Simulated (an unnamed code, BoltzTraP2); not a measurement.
The system is PbSe (Clausthalite), space group Fm-3m.

```xyz
2
Lattice="0.0000 3.0606 3.0606 3.0606 0.0000 3.0606 3.0606 3.0606 0.0000" Properties=species:S:1:pos:R:3 pbc="T T T"
Pb    0.0000    0.0000    0.0000
Se    3.0606    3.0606    3.0606
```

Method: DFT PBEsol, scalar-relativistic, plane waves, PAW (unnamed code). Settings: cutoff 420 eV, 10×10×10 k-mesh, Gaussian occupations, smearing width 0.01 eV, band mesh 18×18×18. Semilocal functionals usually give gaps that are too small, and light masses that are too light along with them. Spin–orbit coupling is left out, which can shift and split bands of the heavier elements.

Q: Predict the electronic bands.

The 30 valence electrons fill 15 bands exactly, which allows a gap. On this path the gap is direct, 0.20 eV, with the valence top at L and the conduction bottom at L.

Electronic bands along the path, in eV, zero at the Fermi level of the run; v1 is the highest filled band, c1 the lowest empty one:

| point | v3 | v2 | v1 | c1 | c2 | c3 | c4 |
| --- | --- | --- | --- | --- | --- | --- | --- |
| Γ | -1.97 | -1.97 | -1.97 | 4.58 | 4.58 | 4.58 | 6.35 |
| halfway | -2.71 | -2.71 | -1.75 | 2.26 | 4.34 | 4.62 | 4.62 |
| X | -5.12 | -3.35 | -3.35 | 3.48 | 5.48 | 5.48 | 5.90 |
| halfway | -5.02 | -3.22 | -3.11 | 3.65 | 4.97 | 5.18 | 5.73 |
| U | -4.71 | -2.84 | -2.52 | 3.24 | 3.89 | 5.29 | 5.64 |
| jump to K | -4.71 | -2.84 | -2.52 | 3.24 | 3.89 | 5.29 | 5.64 |
| halfway | -3.01 | -1.47 | -0.53 | 1.08 | 2.03 | 4.05 | 6.97 |
| Γ | -1.97 | -1.97 | -1.97 | 4.58 | 4.58 | 4.58 | 6.35 |
| halfway | -1.81 | -1.81 | -1.16 | 2.00 | 2.77 | 2.77 | 6.31 |
| L | -1.56 | -1.56 | -0.10 | 0.10 | 1.55 | 1.55 | 8.30 |
| halfway | -3.37 | -2.99 | -0.92 | 1.23 | 3.29 | 3.97 | 7.43 |
| W | -4.36 | -4.36 | -0.89 | 1.74 | 4.79 | 4.79 | 7.57 |
| halfway | -4.92 | -3.69 | -2.35 | 3.69 | 3.92 | 5.57 | 6.00 |
| X | -5.12 | -3.35 | -3.35 | 3.48 | 5.48 | 5.48 | 5.90 |

The electronic bands as a text plot (rows in eV, shown from -5.1 to 4.6 only):

```
    4.4 |+++++++  +         ++     ++++++              ++  ++ +
    4.0 | +     ++       ++   +++++  +   ++           ++     +
    3.6 |         ++++++++               ++                  ++++
    3.2 |       ++        ++       ++      +         ++
    2.8 |                          ++      ++       +
    2.4 |  ++ ++           +++   ++          ++      +      +
    2.0 |                     +++++         +  +  +++      +
    1.6 |    +              ++                  ++++   ++++
    1.2 |                     +++            ++      ++
    0.8 |                                      +    +
    0.4 |                                       + ++
    0.0 |                                        +
   -0.5 |                       *              ** **
   -0.9 |    *                ** **          **     ********
   -1.3 |  **               **  *  **      **               *
   -1.7 | *   **              ** *****   ** ********
   -2.1 |****              ***     *********        *
   -2.5 |    *           ***     **                 **       *
   -2.9 |     ****      ***     *                    **       **
   -3.3 |         *******     **                      *        **
   -3.7 |                                              *     **
   -4.1 |         *         **                          ** **
   -4.5 |                 **                              ***
   -4.9 |          *******                                   ****
         Γ           X  U|K            Γ         L        W     X
```

Wall times in the study that this comes from, which may hold more runs than are used here (PbSe, 2 atoms), all on 4 threads of Intel Xeon Platinum 8488C (Sapphire Rapids), shared host:

| program | run | level | k-mesh | cutoff | dense mesh | runs | wall time |
| --- | --- | --- | --- | --- | --- | --- | --- |
| unnamed code | SCF | PBEsol | 6×6×6 to 10×10×10 | 420 eV | – | 4 | 1.2 to 2.7 s each |
| unnamed code | SCF, dense-mesh levels and bands, from a saved state | PBEsol | 10×10×10 | 420 eV | 18×18×18 | 1 | 4.4 s |
| unnamed code | SCF and states at listed k-points, from a saved state | PBEsol | 10×10×10 | 420 eV | – | 3 | 1.1 to 2.4 s each |
| BoltzTraP2 | BoltzTraP2 interpolation and integration | PBEsol | – | – | 18×18×18 | 1 | 7.8 s |
| unnamed code | SCF and states at listed k-points | PBEsol | 8×8×8 | 420 eV | – | 6 | 1.1 to 1.8 s each |
| unnamed code | DFPT phonons | PBEsol | 10×10×10 | 420 eV | – | 1 | 36 s |
| unnamed code | SCF | PBE, spin-orbit | 10×10×10 | 420 eV | – | 1 | 6 s |
| unnamed code | SCF, dense-mesh levels and bands, from a saved state | PBE, spin-orbit | 10×10×10 | 420 eV | 16×16×16 | 1 | 26 s |
| unnamed code | SCF and states at listed k-points, from a saved state | PBE, spin-orbit | 10×10×10 | 420 eV | – | 3 | 7.6 to 23 s each |
| BoltzTraP2 | BoltzTraP2 interpolation and integration | PBE, spin-orbit | – | – | 16×16×16 | 1 | 11 s |
| unnamed code | SCF | BLYP | 10×10×10 | 420 eV | – | 1 | 1.3 s |
| unnamed code | SCF, dense-mesh levels and bands, from a saved state | BLYP | 10×10×10 | 420 eV | 18×18×18 | 1 | 3 s |
| unnamed code | SCF and states at listed k-points, from a saved state | BLYP | 10×10×10 | 420 eV | – | 3 | 1.1 to 2.6 s each |
| BoltzTraP2 | BoltzTraP2 interpolation and integration | BLYP | – | – | 18×18×18 | 1 | 8.5 s |
| unnamed code | SCF | – | 10×10×10 | 500 eV | – | 1 | 2.5 s |
| unnamed code | SCF, dense-mesh levels and bands, from a saved state | – | 10×10×10 | 500 eV | 16×16×16 | 1 | 5 s |
| unnamed code | SCF and states at listed k-points, from a saved state | – | 10×10×10 | 500 eV | – | 3 | 2.2 to 5 s each |
| BoltzTraP2 | BoltzTraP2 interpolation and integration | – | – | – | 16×16×16 | 1 | 8.1 s |
| unnamed code | SCF | r2SCAN | 10×10×10 | 500 eV | – | 1 | 2.5 s |
| unnamed code | SCF, dense-mesh levels and bands, from a saved state | r2SCAN | 10×10×10 | 500 eV | 16×16×16 | 1 | 5.1 s |
| unnamed code | SCF and states at listed k-points, from a saved state | r2SCAN | 10×10×10 | 500 eV | – | 3 | 2 to 4.5 s each |
| BoltzTraP2 | BoltzTraP2 interpolation and integration | r2SCAN | – | – | 16×16×16 | 1 | 6.7 s |
| unnamed code | SCF | PBE | 10×10×10 | 420 eV | – | 1 | 1.2 s |
| unnamed code | SCF, dense-mesh levels and bands, from a saved state | PBE | 10×10×10 | 420 eV | 18×18×18 | 1 | 3 s |
| unnamed code | SCF and states at listed k-points, from a saved state | PBE | 10×10×10 | 420 eV | – | 3 | 1 to 2.7 s each |
| BoltzTraP2 | BoltzTraP2 interpolation and integration | PBE | – | – | 18×18×18 | 1 | 7.9 s |
| unnamed code | SCF | LDA | 10×10×10 | 420 eV | – | 2 | 1.1 to 1.5 s each |
| unnamed code | SCF, dense-mesh levels and bands, from a saved state | LDA | 10×10×10 | 420 eV | 18×18×18 | 1 | 2.9 s |
| unnamed code | SCF and states at listed k-points, from a saved state | LDA | 10×10×10 | 420 eV | – | 3 | 1.1 to 2.3 s each |
| BoltzTraP2 | BoltzTraP2 interpolation and integration | LDA | – | – | 18×18×18 | 1 | 6.5 s |

[Launcher and loader lines and one remark on files are left out of these logs.]

[Logs are printed without paths, hosts, clocks, repeated set-up lines and the standing remarks that a program may print on its own settings, such as how far it seeks lower states.]

[Hosts, paths, dates, database ids (printed as entryN), source tags and the programs' standing remarks are cut or masked in the printed files.]
